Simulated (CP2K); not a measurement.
## Near-edge X-ray absorption of carbon dioxide by TDDFT

Wanted: line positions and strengths at the O K edge of carbon dioxide. Measured (photoion yield, calibrated to He-like N K-epsilon, reported in A new benchmark of soft X-ray transition energies of Ne, CO2, and SF6: paving a pathway towards ppm accuracy, pmc:8888507, 2022): O 1s → π* at 535.334 eV.

Calculated with CP2K 2026.2; linear-response TDDFT with core-valence separation, all-electron GAPW.

**1. Set-up**

Bond lengths: O1–C2 1.405 Å, C2–O3 1.405 Å. Angles: O1–C2–O3 180.0°.

**2. Relaxing the start structure**

The start structure is a rough guess, built from the bonding pattern.

run.inp

```
&GLOBAL
  PROJECT mol
  RUN_TYPE GEO_OPT
  PRINT_LEVEL LOW
&END GLOBAL
&MOTION
  &GEO_OPT
    OPTIMIZER BFGS
    MAX_ITER 60
    MAX_FORCE 6.0E-4
    MAX_DR 6.0E-3
    RMS_DR 3.0E-3
  &END GEO_OPT
&END MOTION
&FORCE_EVAL
  &DFT
    BASIS_SET_FILE_NAME BASIS_MOLOPT_UZH
    POTENTIAL_FILE_NAME POTENTIAL_UZH
    CHARGE 0
    &MGRID
      CUTOFF 320
      REL_CUTOFF 40
    &END MGRID
    &SCF
      EPS_SCF 1.0E-6
      MAX_SCF 60
    &END SCF
    &XC
      &XC_FUNCTIONAL PBE
      &END XC_FUNCTIONAL
    &END XC
  &END DFT
  &SUBSYS
    &CELL
      ABC 10 10 10
      PERIODIC XYZ
    &END CELL
    &TOPOLOGY
      &CENTER_COORDINATES
      &END CENTER_COORDINATES
    &END TOPOLOGY
    &COORD
      O    -1.403000    0.075500    0.000000
      C    -0.000000    0.000000    0.000000
      O     1.403000   -0.075500    0.000000
    &END COORD
    &KIND O
      BASIS_SET TZV2P-MOLOPT-PBE-GTH-q6
      POTENTIAL GTH-PBE-q6
    &END KIND
    &KIND C
      BASIS_SET TZV2P-MOLOPT-PBE-GTH-q4
      POTENTIAL GTH-PBE-q4
    &END KIND
  &END SUBSYS
&END FORCE_EVAL
```

On the command line:

```console
> OMP_NUM_THREADS=2 cp2k.psmp -i run.inp -o run.out
```

Numbers of over 12 decimals in the logs are rounded to 6 here.

The log of the run:

```text
 [... set-up and first SCF ...]
    45 DIIS/Diag.  0.64E-04    0.4     0.00000100       -37.6446920401 -3.06E-10
  *** SCF run converged in    45 steps ***
  Electronic density on regular grids:        -15.9999998716        0.0000001284
  Core density on regular grids:               15.9999999995       -0.0000000005
  Total charge density on r-space grids:        0.0000001279
  Total charge density g-space grids:           0.0000001279
  Overlap energy of the core charge distribution:               3.69038e-09
[...]
Total charge density on r-space grids:        0.0000001669
  Total charge density g-space grids:           0.0000001669
  Overlap energy of the core charge distribution:               2.05628e-06
  Self energy of the core charge distribution:                -96.415052
  Core Hamiltonian energy:                                     27.670486
  Hartree energy:                                              39.632289
  Exchange-correlation energy:                                 -8.647766
  Total energy:                                               -37.760041
 ENERGY| Total FORCE_EVAL ( QS ) energy [hartree]            -37.760041
```

Wall time 44 s (2 threads of Arm Neoverse V1, shared host); peak memory 0.59 GiB.

The optimisation converged. Bond lengths (Å): O1–C2 1.179, C2–O3 1.179.

**3. O K edge, PBEh(45%), aug-cc-pVTZ**

One atom of each bonding pattern is excited: O1 (bonded to C), counted 2 times.

run.inp

```
&GLOBAL
  PROJECT mol
  RUN_TYPE ENERGY
  PRINT_LEVEL LOW
&END GLOBAL
&FORCE_EVAL
  &DFT
    BASIS_SET_FILE_NAME EMSL_BASIS_SETS
    POTENTIAL_FILE_NAME POTENTIAL
    AUTO_BASIS RI_XAS MEDIUM
    CHARGE 0
    &MGRID
      CUTOFF 300
      REL_CUTOFF 50
      NGRIDS 5
    &END MGRID
    &QS
      METHOD GAPW
    &END QS
    &POISSON
      PERIODIC NONE
      PSOLVER WAVELET
    &END POISSON
    &SCF
      SCF_GUESS ATOMIC
      EPS_SCF 1.0E-07
      MAX_SCF 60
    &END SCF
    &XC
      &XC_FUNCTIONAL
        &HYB_GGA_XC_PBEH
          _BETA 0.45
        &END HYB_GGA_XC_PBEH
      &END XC_FUNCTIONAL
      &HF
        FRACTION 0.45
        &MEMORY
          MAX_MEMORY 3600
        &END MEMORY
      &END HF
    &END XC
    &XAS_TDP
      &DONOR_STATES
        DEFINE_EXCITED BY_INDEX
        ATOM_LIST 1
        STATE_TYPES 1s
        N_SEARCH 3
        LOCALIZE
      &END DONOR_STATES
      TAMM_DANCOFF T
      N_EXCITED 30
      GRID O 150 200
      &KERNEL
        RI_REGION 3
        &XC_FUNCTIONAL
          &HYB_GGA_XC_PBEH
            _BETA 0.45
          &END HYB_GGA_XC_PBEH
        &END XC_FUNCTIONAL
        &EXACT_EXCHANGE
          FRACTION 0.45
        &END EXACT_EXCHANGE
      &END KERNEL
    &END XAS_TDP
    &LOCALIZE
    &END LOCALIZE
  &END DFT
  &SUBSYS
    &CELL
      ABC 11 11 11
      PERIODIC NONE
    &END CELL
    &TOPOLOGY
      &CENTER_COORDINATES
      &END CENTER_COORDINATES
    &END TOPOLOGY
    &COORD
      O    -1.175469    0.090756    0.000000
      C    -0.000000    0.000005   -0.000000
      O     1.175469   -0.090761    0.000000
    &END COORD
    &KIND O
      BASIS_SET aug-cc-pVTZ
      POTENTIAL ALL
    &END KIND
    &KIND C
      BASIS_SET aug-cc-pVTZ
      POTENTIAL ALL
    &END KIND
  &END SUBSYS
&END FORCE_EVAL
```

The log of the run:

```text
[banner, memory and clock lines left out]
 [... set-up lines ...]
 [... banner ...]
 TOTAL NUMBERS AND MAXIMUM NUMBERS
  Total number of            - Atomic kinds:                                   2
                             - Atoms:                                          3
                             - Shell sets:                                    39
                             - Shells:                                        42
                             - Primitive Cartesian functions:                 66
                             - Cartesian basis functions:                    165
                             - Spherical basis functions:                    138
  Maximum angular momentum of the orbital basis functions:                     3
 SCF PARAMETERS         Density guess:                                    ATOMIC
                        max_scf:                                              60
                        max_scf_history:                                       0
                        max_diis:                                              4
                        eps_scf:                                        1.00E-07
                        eps_scf_history:                                0.00E+00
                        eps_diis:                                       1.00E-01
                        eps_eigval:                                     1.00E-05
                        level_shift [a.u.]:                             0.000000
                        Mixing method:                           DIRECT_P_MIXING
                        No outer SCF
 Extrapolation method: initial_guess
 Number of electrons:                                                         22
 Number of occupied orbitals:                                                 11
 Number of molecular orbitals:                                                11
 Number of orbital functions:                                                138
 Number of independent orbital functions:                                    138
 SCF WAVEFUNCTION OPTIMIZATION
  Step     Update method      Time    Convergence         Total energy    Change
     1 P_Mix/Diag. 0.40E+00    7.2     0.28736538      -188.9096730156 -1.89E+02
     2 P_Mix/Diag. 0.40E+00    1.4     0.15924189      -188.6559910543  2.54E-01
     3 P_Mix/Diag. 0.40E+00    1.4     0.10037333      -188.5479911580  1.08E-01
     4 P_Mix/Diag. 0.40E+00    1.4     0.06324166      -188.4994507308  4.85E-02
     5 DIIS/Diag.  0.72E-02    1.4     0.04345023      -188.4762985989  2.32E-02
     6 DIIS/Diag.  0.12E-02    1.3     0.00029891      -188.4503222369  2.60E-02
     7 DIIS/Diag.  0.16E-02    1.3     0.00084349      -188.4503201481  2.09E-06
     8 DIIS/Diag.  0.45E-03    1.3     0.00018658      -188.4503243539 -4.21E-06
     9 DIIS/Diag.  0.22E-03    1.4     0.00009439      -188.4503245060 -1.52E-07
    10 DIIS/Diag.  0.24E-04    1.3     0.00000374      -188.4503245357 -2.96E-08
    11 DIIS/Diag.  0.38E-05    1.3     0.00000129      -188.4503245359 -2.15E-10
    12 DIIS/Diag.  0.12E-05    1.3     0.00000031      -188.4503245359 -9.92E-12
    13 DIIS/Diag.  0.11E-06    1.4     0.00000003      -188.4503245359 -1.14E-12
  *** SCF run converged in    13 steps ***
  Electronic density on regular grids:        -16.0941095061        5.9058904939
  Core density on regular grids:               22.0000000000        0.0000000000
  Hard and soft densities (Lebedev):         -113.4855405251     -107.5796509652
  Total Rho_soft + Rho1_hard - Rho1_soft      -21.9999990660
  Total charge density (r-space):               0.0000009340
  Total Rho_soft + Rho0_soft (g-space):         0.0000006775
  Overlap energy of the core charge distribution:               8.2222e-06
  Self energy of the core charge distribution:               -174.932987
  Core Hamiltonian energy:                                    -20.507262
  Hartree energy:                                              33.583227
  Exchange-correlation energy:                                 -5.045281
  Hartree-Fock Exchange energy:                                -9.701527
  GAPW| Exc from hard and soft atomic rho1:                    -7.568890
  GAPW| local Eh = 1 center integrals:                         -4.277614
  Total energy:                                              -188.450325
  !===========================================================================!
  !                              XAS TDP                                      !
  !    Starting TDDFPT driven X-rays absorption spectroscopy calculations     !
  !===========================================================================!
  # Create and initialize the XAS_TDP environment
 LOCALIZE| The spread relative to a set of orbitals is computed
 LOCALIZE| Orbitals to be localized: Those with index between          1 and        3
 LOCALIZE| Spread defined by the Berry phase operator
 LOCALIZE| Optimal unitary transformation generated by Jacobi algorithm
  XAS_TDP| Reference calculation: Restricted Closed-Shell Kohn-Sham
  XAS_TDP| Tamm-Dancoff Approximation (TDA): On
  XAS_TDP| Transition Dipole Representation: VELOCITY
  XAS_TDP| EPS_PGF_XAS: 1.0E-05 (= EPS_PGF_ORB)
  XAS_TDP| EPS_FILTER: 1.0E-10
  XAS_TDP| Radial Grid(s) Info: Kind,  na,  nr
                                   O, 150, 200
  XAS_TDP| RI Region's Radius:  3.00 Ang
  XAS_TDP| XC Kernel Functional(s) used for the kernel:
 [... set-up lines ...]
  XAS_TDP| Exact Exchange Kernel: Yes
  EXACT_EXCHANGE| Scale: 0.450
  EXACT_EXCHANGE| Potential : Coulomb
  EXACT_EXCHANGE| EPS_SCREENING: 1.0E-08
  XAS_TDP| Overlap matrix occupation:  1.00
  # Localizing core orbitals for better identification
    Spread Functional     sum_in -w_i ln(|z_in|^2)    sum_in w_i(1-|z_in|^2)
                          sum_in w_i(1-|z_in|^2)/n
    Initial Spread (Berry) :                10.9742801829        8.7199427998
                                             2.9066475999
    Localization by iterative Jacobi rotation
    Localization  for spin   1 converged in      1 iterations
    Spread Functional     sum_in -w_i ln(|z_in|^2)    sum_in w_i(1-|z_in|^2)
                          sum_in w_i(1-|z_in|^2)/n
    Total Spread (Berry) :                   0.2057058161        0.2054705791
                                             0.0684901930
  # Diagonalize localized MOs wrt the KS matrix in the subspace of each excited
    atom for better donor state identification.
  # Assign the relevant subset of the    3  lowest energy MOs to excited atoms
                    Associated    Associated        Distance to   MO spread (Ang^2)
  Spin  MO index    atom index     atom kind    MO center (Ang)   -w_i ln(|z_ij|^2)
     1         1             1             O          1.785E-04           1.499E-02
  # Integrating the xc kernel on the atomic grids ...
      Excited atom, natoms in RI_REGION:
                 1                    3
  # Computing the RI 3-center Coulomb integrals ...
  # Computing the RI 3-center Exchange integrals for batch    1(/   1) of 1 atoms of kind: O
  # Start of calculations for donor state of type 1s for atom   1 of kind O
    The following localized MO(s) have been associated with the donor state(s)
    based on the overlap with the components of a minimal STO basis:
                                             Spin   MO index     overlap(sum)
                                                1          1          1.00070
    The next best overlap for spin 1 is 0.00000 for MO with index    1
    Mulliken population analysis retricted to the associated MO(s) yields:
                                                  Spin  MO index     charge
                                                     1         1      1.001
    Calculations done:
    First singlet XAS excitation energy (eV):                530.549972
  !===========================================================================!
  !     End of TDDFPT driven X-rays absorption spectroscopy calculations      !
  !===========================================================================!
 ENERGY| Total FORCE_EVAL ( QS ) energy [hartree]           -188.450325
```

It took 30 s on 2 threads; peak memory 1.4 GiB.

138 basis functions. The leading line of an atom is its first one with 35 % of the strongest within 2.5 eV of its lowest line over the strength cut. The first lines with a strength over 0.0015, states within 0.01 eV together:

```tsv
atom	energy (eV)	states	strength, one atom
O1 (bonded to C), 2 alike	530.55	2	0.0724
	531.84	1	0.0128
	534.51	1	0.0102
	535.53	1	0.0094
	536.69	3	0.0050
	538.58	2	0.0048
	539.00	1	0.0106
```

On this uncorrected scale the thresholds (GW2X ionisation energy less its shift, from the run below) lie at O1 535.2 eV; lines above them are discretised continuum.

Broadened with Gaussians of full width 0.5 eV, alike atoms added (oscillator strength per eV; rows of zeros left out):

```tsv
E (eV)	sum
530.00	0.010
530.25	0.100
530.50	0.265
530.75	0.175
531.00	0.029
531.25	0.002
531.50	0.013
531.75	0.044
532.00	0.037
532.25	0.008
534.00	0.002
534.25	0.019
534.50	0.043
534.75	0.025
535.00	0.005
535.25	0.015
535.50	0.035
535.75	0.021
536.00	0.003
536.25	0.002
536.50	0.013
536.75	0.018
537.00	0.007
537.25	0.001
538.25	0.005
538.50	0.020
538.75	0.034
539.00	0.043
539.25	0.020
539.50	0.003
539.75	0.001
540.00	0.010
540.25	0.022
540.50	0.013
540.75	0.002
542.50	0.001
542.75	0.001
543.00	0.001
543.25	0.002
543.50	0.023
543.75	0.055
544.00	0.034
544.25	0.006
```

**4. GW2X correction, O K edge**

Changed: GW2X switched on. The orbitals of the earlier run with this functional and basis are copied in, so most of the SCF is skipped.

Edit run.inp of step 3 so:

```diff
@@ -24,3 +24,3 @@
     &SCF
-      SCF_GUESS ATOMIC
+      SCF_GUESS RESTART
       EPS_SCF 1.0E-07
@@ -63,2 +63,4 @@
       &END KERNEL
+      &GW2X
+      &END GW2X
     &END XAS_TDP
```

The log of the run:

```text
 [... SCF ...]
 Total energy:                                              -188.450325
 [...]
  # Start of calculations for donor state of type 1s for atom   1 of kind O
    The following localized MO(s) have been associated with the donor state(s)
    based on the overlap with the components of a minimal STO basis:
                                             Spin   MO index     overlap(sum)
                                                1          1          1.00070
    The next best overlap for spin 1 is 0.00000 for MO with index    1
    Mulliken population analysis retricted to the associated MO(s) yields:
                                                  Spin  MO index     charge
                                                     1         1      1.001
    - GW2X correction for donor MO with spin  1 and MO index    1:
                             iteration                convergence (eV)
                                     1                       17.784363
                                     2                        5.276409
                                     3                        0.152639
                                     4                        0.000103
      Final GW2X shift for this donor MO (eV):   3.297284
    Calculations done:
    First singlet XAS excitation energy (eV):                533.847263
    Ionization potentials for XPS (GW2X):                    538.497803
  !===========================================================================!
  !     End of TDDFPT driven X-rays absorption spectroscopy calculations      !
  !===========================================================================!
 ENERGY| Total FORCE_EVAL ( QS ) energy [hartree]           -187.693575
```

Wall time 14 s (2 threads); peak memory 1.4 GiB; 23 s of CPU time.

The closing ENERGY line (-187.694 Ha) differs from the SCF total energy (-188.450 Ha); it is printed after the GW2X step and isn't used here.

Against PBEh(45%) in aug-cc-pVTZ, the leading line moves by +3.30 eV, to 533.85 eV.

```tsv
atom	GW2X shift (eV)	core ionisation energy (eV)	leading line (eV)	term value (eV)
O1	3.30	538.50	533.85	4.65
```

**5. Another functional, O K edge**

Changed: functional from PBEh(45%) to BHandHLYP.

Edit run.inp of step 3 so:

```diff
@@ -30,8 +30,7 @@
       &XC_FUNCTIONAL
-        &HYB_GGA_XC_PBEH
-          _BETA 0.45
-        &END HYB_GGA_XC_PBEH
+        &HYB_GGA_XC_BHANDHLYP
+        &END HYB_GGA_XC_BHANDHLYP
       &END XC_FUNCTIONAL
       &HF
-        FRACTION 0.45
+        FRACTION 0.5
         &MEMORY
@@ -55,8 +54,7 @@
         &XC_FUNCTIONAL
-          &HYB_GGA_XC_PBEH
-            _BETA 0.45
-          &END HYB_GGA_XC_PBEH
+          &HYB_GGA_XC_BHANDHLYP
+          &END HYB_GGA_XC_BHANDHLYP
         &END XC_FUNCTIONAL
         &EXACT_EXCHANGE
-          FRACTION 0.45
+          FRACTION 0.5
         &END EXACT_EXCHANGE
```

The log of the run:

```text
 [... SCF ...]
 Total energy:                                              -188.559883
 [...]
  # Start of calculations for donor state of type 1s for atom   1 of kind O
    The following localized MO(s) have been associated with the donor state(s)
    based on the overlap with the components of a minimal STO basis:
                                             Spin   MO index     overlap(sum)
                                                1          1          1.00065
    The next best overlap for spin 1 is 0.00000 for MO with index    1
    Mulliken population analysis retricted to the associated MO(s) yields:
                                                  Spin  MO index     charge
                                                     1         1      1.001
    Calculations done:
    First singlet XAS excitation energy (eV):                533.057949
  !===========================================================================!
  !     End of TDDFPT driven X-rays absorption spectroscopy calculations      !
  !===========================================================================!
 ENERGY| Total FORCE_EVAL ( QS ) energy [hartree]           -188.559883
```

It took 29 s on 2 threads; peak memory 1.4 GiB.

Against PBEh(45%) in aug-cc-pVTZ, the leading line moves by +2.51 eV, to 533.06 eV; the strength of O1's goes from 0.0724 to 0.0770.

**6. Another functional, O K edge**

Changed: functional from PBEh(45%) to PBE.

Edit run.inp of step 3 so:

```diff
@@ -30,12 +30,5 @@
       &XC_FUNCTIONAL
-        &HYB_GGA_XC_PBEH
-          _BETA 0.45
-        &END HYB_GGA_XC_PBEH
+        &PBE
+        &END PBE
       &END XC_FUNCTIONAL
-      &HF
-        FRACTION 0.45
-        &MEMORY
-          MAX_MEMORY 3600
-        &END MEMORY
-      &END HF
     &END XC
@@ -55,9 +48,5 @@
         &XC_FUNCTIONAL
-          &HYB_GGA_XC_PBEH
-            _BETA 0.45
-          &END HYB_GGA_XC_PBEH
+          &PBE
+          &END PBE
         &END XC_FUNCTIONAL
-        &EXACT_EXCHANGE
-          FRACTION 0.45
-        &END EXACT_EXCHANGE
       &END KERNEL
```

The log of the run:

```text
 [... SCF ...]
 Total energy:                                              -188.472544
 [...]
  # Start of calculations for donor state of type 1s for atom   1 of kind O
    The following localized MO(s) have been associated with the donor state(s)
    based on the overlap with the components of a minimal STO basis:
                                             Spin   MO index     overlap(sum)
                                                1          1          1.00226
    The next best overlap for spin 1 is 0.00000 for MO with index    1
    Mulliken population analysis retricted to the associated MO(s) yields:
                                                  Spin  MO index     charge
                                                     1         1      1.003
    Calculations done:
    First singlet XAS excitation energy (eV):                511.894468
  !===========================================================================!
  !     End of TDDFPT driven X-rays absorption spectroscopy calculations      !
  !===========================================================================!
 ENERGY| Total FORCE_EVAL ( QS ) energy [hartree]           -188.472544
```

The job ended after 20 s (2 threads; peak memory 0.94 GiB).

For O1 the rule picks another line of the list in the two runs, so no shift is given.

(Continued in part 2 of 2.)

[Banner, clock and machine lines of the logs are left out without a mark of their own.]

[Logs are printed without paths, hosts, clocks, repeated set-up lines and the standing remarks that a program may print on its own settings, such as how far it seeks lower states.]

[Hosts, paths, dates, database ids (printed as entryN), source tags and the programs' standing remarks are cut or masked in the printed files.]
